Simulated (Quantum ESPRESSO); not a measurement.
# KF (Carobbiite): functionals and potentials for phonons, part 4 of 4

Wanted: the same phonon run on KF (Carobbiite) at several levels.

Quantum ESPRESSO 7.5; DFT LDA, scalar-relativistic, plane waves, PseudoDojo norm-conserving pseudopotentials.

So far, mean static dielectric tensor (ions relaxed, fixed cell): step 6 (zone-centre analysis) 5.43; step 11 (PBE PseudoDojo norm-conserving, cell volume +15.7 %) 6.53.

## 15. Ground state, PBEsol, PseudoDojo NC

Level of this step: DFT PBEsol, scalar-relativistic, plane waves, PseudoDojo norm-conserving pseudopotentials (Quantum ESPRESSO).

scf.in

```
&control
   calculation = 'scf'
   prefix = 'x'
   outdir = './tmp'
   pseudo_dir = './pseudo'
   tprnfor = .true.
   tstress = .true.
/
&system
   ibrav = 0
   nat = 2
   ntyp = 2
   ecutwfc = 84.0
   occupations = 'fixed'
   nbnd = 10
/
&electrons
   conv_thr = 1.0d-12
   mixing_beta = 0.7
   electron_maxstep = 100
/
ATOMIC_SPECIES
 K      39.0983  K.upf
 F      18.9984  F.upf
CELL_PARAMETERS angstrom
     0.000000000    2.650833069    2.650833069
     2.650833069    0.000000000    2.650833069
     2.650833069    2.650833069    0.000000000
ATOMIC_POSITIONS crystal
 K      0.000000000   0.000000000   0.000000000
 F      0.500000000   0.500000000   0.500000000
K_POINTS automatic
 6 6 6 0 0 0
```

Command:

```
$ OMP_NUM_THREADS=1 mpirun -n 4 pw.x -nk 4 -in scf.in > scf.out
```

Log:

```text
[banners, grids, parts of the stress and lines that vanish by symmetry left out]
[banner, memory and clock lines left out]
Program PWSCF v.7.5

[...]
kinetic-energy cutoff     =      84.0000  Ry
     charge density cutoff     =     336.0000  Ry
     scf convergence threshold =      1.0E-12
[...]
Exchange-correlation= PBESOL
                           (   1   4  10   8   0   0   0)
[...]
48 Sym. Ops., with inversion, found
[...]
number of k points=    16
[...]
End of self-consistent calculation
[...]
highest occupied, lowest unoccupied level (ev):     1.6011    7.7832
!    total energy              =    -109.34031808 Ry
[...]
convergence has been achieved in  13 iterations
[...]
atom    1 type  1   force =     0.00000000    0.00000000    0.00000000
     atom    2 type  2   force =    -0.00000000    0.00000000   -0.00000000
     Total force =     0.000000     Total SCF correction =     0.000000
[...]
total   stress  (Ry/bohr**3)                   (kbar)     P=        0.01
[...]
XML data file, charge density, pseudopotentials, collected wavefunctions
```

Elapsed: 15 s, on 4 MPI ranks of Intel Xeon at 2.50GHz (Skylake/Cascade Lake), shared host.

This step gave:

```
pressure : 0.001 GPa
```

## 16. Zone-centre response, PBEsol, PseudoDojo NC

It starts from a fresh copy of the ground state of step 15.

ph.in

```
phonons
&inputph
   prefix = 'x'
   outdir = './tmp'
   fildyn = 'g.dyn'
   tr2_ph = 1.0d-18
   epsil = .true.
/
0.000000000000 0.000000000000 0.000000000000
```

Command:

```
$ OMP_NUM_THREADS=1 mpirun -n 4 ph.x -nk 4 -in ph.in > ph.out
```

Log:

```text
[banners, grids, parts of the stress and lines that vanish by symmetry left out]
[banner, memory and clock lines left out]
Program PHONON v.7.5

[...]
Exchange-correlation= PBESOL
                           (   1   4  10   8   0   0   0)
[...]
kinetic-energy cut-off    =      84.0000  Ry
     charge density cut-off    =     336.0000  Ry
     convergence threshold     =      1.0E-18
[...]
Exchange-correlation= PBESOL
                           (   1   4  10   8   0   0   0)
[...]
q = (   0.0000000   0.0000000   0.0000000 )
     49 Sym.Ops. (with q -> -q+G )
     G cutoff =  427.1418  (  26229 G-vectors)     FFT grid: ( 45, 45, 45)
     number of k points=    16
[...]
Mode symmetry, O_h (m-3m)  point group:
[...]
Dielectric constant
[...]
End of electric fields calculation
          Dielectric constant in cartesian axis
          (       2.019582481      -0.000000000      -0.000000000 )
[...]
Ey  (        0.00000        1.14260       -0.00000 )
      Ez  (       -0.00000       -0.00000        1.14260 )
           atom    2  F     Mean Z*:       -1.14257
      Ex  (       -1.14257        0.00000        0.00000 )
      Ey  (        0.00000       -1.14257        0.00000 )
      Ez  (        0.00000        0.00000       -1.14257 )
          Effective charges Sum: Mean:        0.00003
[...]
Effective charges (d Force / dE) in cartesian axis with asr applied:
           atom    1  K     Mean Z*:        1.14259
[...]
atom    2  F     Mean Z*:       -1.14259
[...]
q = (    0.000000000   0.000000000   0.000000000 )
[...]
freq (    1) =      -0.297090 [THz] =      -9.909864 [cm-1]
     freq (    2) =      -0.297090 [THz] =      -9.909864 [cm-1]
     freq (    3) =      -0.297090 [THz] =      -9.909864 [cm-1]
     freq (    4) =       5.393253 [THz] =     179.899558 [cm-1]
     freq (    5) =       5.393253 [THz] =     179.899558 [cm-1]
     freq (    6) =       5.393253 [THz] =     179.899558 [cm-1]
[...]
Mode symmetry, O_h (m-3m)  point group:
     freq (   1-   3) =         -9.9  [cm-1]   --> T_1u G_15  G_4- I
     freq (   4-   6) =        179.9  [cm-1]   --> T_1u G_15  G_4- I
```

Elapsed: 3.2 min, on 4 MPI ranks.

Read from the output:

```
miss of the charge sum rule                                       : 3.00e-5 e
largest acoustic frequency at the zone centre before the sum rule : -9.91 cm⁻¹
highest optical zone-centre mode (no LO-TO term)                  : 179.9 cm⁻¹
lowest optical zone-centre mode                                   : 179.9 cm⁻¹
mean high-frequency dielectric constant                           : 2.020
largest Born charge in size (third of the trace)                  : 1.143 e
```

Born charge (rows field, columns displacement), before the sum rule (e), principal values of the symmetric part by kind of site:

```tsv
atom	atoms with these values	low	middle	high	mean
K1	1	1.14	1.14	1.14	1.14
F2	1	-1.14	-1.14	-1.14	-1.14
```

In full for F2:

```
-1.14  0.00  0.00
 0.00 -1.14  0.00
 0.00  0.00 -1.14
```

The acoustic modes at Γ come out as far as 9.9 cm⁻¹ from zero, where they should vanish, a small numerical error; the Born charges miss their sum rule by 3.0e-5 e, which is good.

## 17. Modes with the sum rule, PBEsol, PseudoDojo NC

dynmat.in

```
&input
   fildyn = 'g.dyn'
   asr = 'simple'
   fileig = 'dynmat.eig'
   lperm = .true.
/
```

Command:

```
$ dynmat.x -in dynmat.in > dynmat.out
```

Log:

```text
[banners, grids, parts of the stress and lines that vanish by symmetry left out]
[banner, memory and clock lines left out]
Program DYNMAT v.7.5

     Reading Dynamical Matrix from file g.dyn
     ...Force constants read
     ...epsilon and Z* read
     A direction for q was not specified:TO-LO splitting will be absent

     Polarizability (A^3 units)
     multiply by 0.746346 for Clausius-Mossotti correction
         3.022662   -0.000000   -0.000000
        -0.000000    3.022662   -0.000000
[...]
IR activities are in (D/A)^2/amu units

# mode   [cm-1]    [THz]      IR
    1     -0.00   -0.0000    0.0000
    2     -0.00   -0.0000    0.0000
    3      0.00    0.0000    0.0000
    4    180.04    5.3973    2.3557
    5    180.04    5.3973    2.3557
    6    180.04    5.3973    2.3557

Electronic dielectric permittivity tensor (relative, adimensional)
[...]
... with zone-center polar mode contributions
[...]
-0.000000    6.180428    0.000000
         0.000000    0.000000    6.180428
```

Run time: 0.67 s. Hardware: 1 thread.

Read from the output:

* highest optical zone-centre mode (no LO-TO term): 180.0 cm⁻¹
* lowest optical zone-centre mode: 180.0 cm⁻¹
* mean static dielectric constant: 6.180

Unit eigenvectors of the mass-weighted matrix after the sum rule; no LO-TO term. Modes at Γ, with each element's share of the kinetic energy:

```tsv
mode	frequency (cm⁻¹)	symmetry	K %	F %
1	0.0	acoustic	67	33
2	0.0	acoustic	67	33
3	0.0	acoustic	67	33
4	180.0	T1u	33	67
5	180.0	T1u	33	67
6	180.0	T1u	33	67
```

With PBEsol and PseudoDojo NC the highest optical mode lies at 180 cm⁻¹, -14.7 % from the first level, in a cell 8.6 % larger.

## 18. A frozen mode, PBEsol, PseudoDojo NC

The atoms are moved along one mode, by 0.015 Å at most in any Cartesian component, and the restoring forces give its frequency without the response code: a check of the response kernel of this functional.

frozen.in

```
&control
   calculation = 'scf'
   prefix = 'x'
   outdir = './tmp'
   pseudo_dir = './pseudo'
   tprnfor = .true.
/
&system
   ibrav = 0
   nat = 2
   ntyp = 2
   ecutwfc = 84.0
   occupations = 'fixed'
   nbnd = 10
/
&electrons
   conv_thr = 1.0d-11
   mixing_beta = 0.7
   electron_maxstep = 100
/
ATOMIC_SPECIES
 K      39.0983  K.upf
 F      18.9984  F.upf
CELL_PARAMETERS angstrom
     0.000000000    2.650833069    2.650833069
     2.650833069    0.000000000    2.650833069
     2.650833069    2.650833069    0.000000000
ATOMIC_POSITIONS crystal
 K      0.001844936  -0.001844936  -0.000904809
 F      0.496203301   0.503796699   0.501861899
K_POINTS automatic
 6 6 6 0 0 0
```

Command:

```
$ OMP_NUM_THREADS=1 mpirun -n 4 pw.x -nk 4 -in frozen.in > frozen.out
```

Log:

```text
[banners, grids, parts of the stress and lines that vanish by symmetry left out]
[banner, memory and clock lines left out]
Program PWSCF v.7.5

[...]
kinetic-energy cutoff     =      84.0000  Ry
     charge density cutoff     =     336.0000  Ry
     scf convergence threshold =      1.0E-11
[...]
Exchange-correlation= PBESOL
                           (   1   4  10   8   0   0   0)
[...]
2 Sym. Ops. (no inversion) found
[...]
number of k points=    68
[...]
End of self-consistent calculation
[...]
highest occupied, lowest unoccupied level (ev):     1.6008    7.7831
!    total energy              =    -109.34028699 Ry
[...]
convergence has been achieved in  12 iterations
[...]
atom    1 type  1   force =     0.00132397   -0.00045119   -0.00000000
     atom    2 type  2   force =    -0.00132397    0.00045119    0.00000000
     Total force =     0.001978     Total SCF correction =     0.000000

     XML data file, charge density, pseudopotentials, collected wavefunctions
```

Run time: 35 s. Hardware: 4 MPI ranks.

Numbers from this step:

- frequency from the forces: 180.2 cm⁻¹
- frequency from linear response: 180 cm⁻¹

The forces give 180.2 cm⁻¹ against 180.0 cm⁻¹ from linear response after the sum rule.

## 19. Modes along a direction of q (0 0 1)

dynmat.in

```
&input
   fildyn = 'g.dyn'
   asr = 'simple'
   fileig = 'dynmat.eig'
   q(1) = 0.0
   q(2) = 0.0
   q(3) = 1.0
/
```

Command:

```
$ dynmat.x -in dynmat.in > dynmat.out
```

Log:

```text
[banner, memory and clock lines left out]
Program DYNMAT v.7.5

     Reading Dynamical Matrix from file g.dyn
     ...Force constants read
     ...epsilon and Z* read

     Polarizability (A^3 units)
     multiply by 0.746346 for Clausius-Mossotti correction
         3.022662   -0.000000   -0.000000
        -0.000000    3.022662   -0.000000
        -0.000000   -0.000000    3.022662

     IR activities are in (D/A)^2/amu units

# mode   [cm-1]    [THz]      IR
    1     -0.00   -0.0000    0.0000
    2     -0.00   -0.0000    0.0000
    3      0.00    0.0000    0.0000
    4    180.04    5.3973    2.3557
    5    180.04    5.3973    2.3557
    6    314.95    9.4419    2.3557
```

It took 0.71 s on 1 thread.

This step gave:

| Item | Value |
| --- | --- |
| highest mode moved by the LO-TO term | 314.9 cm⁻¹ |

Zone-centre frequencies as printed; negative means imaginary. Modes:

```tsv
mode	frequency (cm⁻¹)
1	0
2	0
3	0
4	180
5	180
6	314.9
```

The field moves one mode, from 180 to 315 cm⁻¹; the others stay.

## 20. All levels side by side

Simple sum rule. Levels:

```tsv
functional	potentials	ecutwfc (Ry)	k mesh	volume (Å³/atom)	pressure (GPa)	gap (eV)	optical mode 1 (cm⁻¹)	optical mode 2 (cm⁻¹)	optical mode 3 (cm⁻¹)	mean ε∞	CPU time (s)
LDA	PseudoDojo norm-conserving	84	6x6x6	17.16	-0.01	6.395	211	211	211	2.095	741.6
PBE	PseudoDojo norm-conserving	84	6x6x6	19.86	0	5.991	164.9	164.9	164.9	1.955	831
PBEsol	PseudoDojo norm-conserving	84	6x6x6	18.63	0	6.182	180	180	180	2.02	821.1
```

## 21. Summary of results

```
space group after relaxation                                                        : Fm-3m
volume per atom                                                                     : 17.2 Å³
gap on the k-mesh                                                                   : 6.40 eV
highest optical zone-centre mode (no LO-TO term)                                    : 211.0 cm⁻¹
highest mode moved by the LO-TO term                                                : 339.7 cm⁻¹
mean high-frequency dielectric constant                                             : 2.10
largest Born charge in size (third of the trace)                                    : 1.15 e
mean static dielectric constant                                                     : 5.43
imaginary optical modes at the zone centre, first level (no q mesh in this session) : none
highest listed optical mode, LDA with PseudoDojo NC                                 : 211.0 cm⁻¹
highest listed optical mode, PBE with PseudoDojo NC                                 : 164.9 cm⁻¹
highest listed optical mode, PBEsol with PseudoDojo NC                              : 180.0 cm⁻¹
```

**Reading.** Counted from their means, the levels span 14.6 % in volume and 24.9 % in the highest listed mode. Levels with a larger cell give a softer mode. ε∞ runs from 1.955 to 2.095 over the levels. At the LDA level the optical modes of KF (Carobbiite) at the zone centre (no LO-TO term) lie at 211 cm⁻¹. Along the directions run, the highest mode that the macroscopic field moves lies at 340 cm⁻¹. Lattice motion raises the mean dielectric constant from 2.095 to 5.431. The Born charge of K is 1.151 e against a formal charge of +1, somewhat above it. The Lyddane-Sachs-Teller relation holds: (ωLO/ωTO)² is 2.59 and ε₀/ε∞ is 2.59. These are harmonic frequencies at zero temperature: anharmonic shifts and linewidths and thermal expansion are left out.

[Host names and launcher messages were left out of these logs when they were recorded.]

[Logs are printed without paths, hosts, clocks, repeated set-up lines and the standing remarks that a program may print on its own settings, such as how far it seeks lower states.]

[Hosts, paths, dates, database ids (printed as entryN), source tags and the programs' standing remarks are cut or masked in the printed files.]
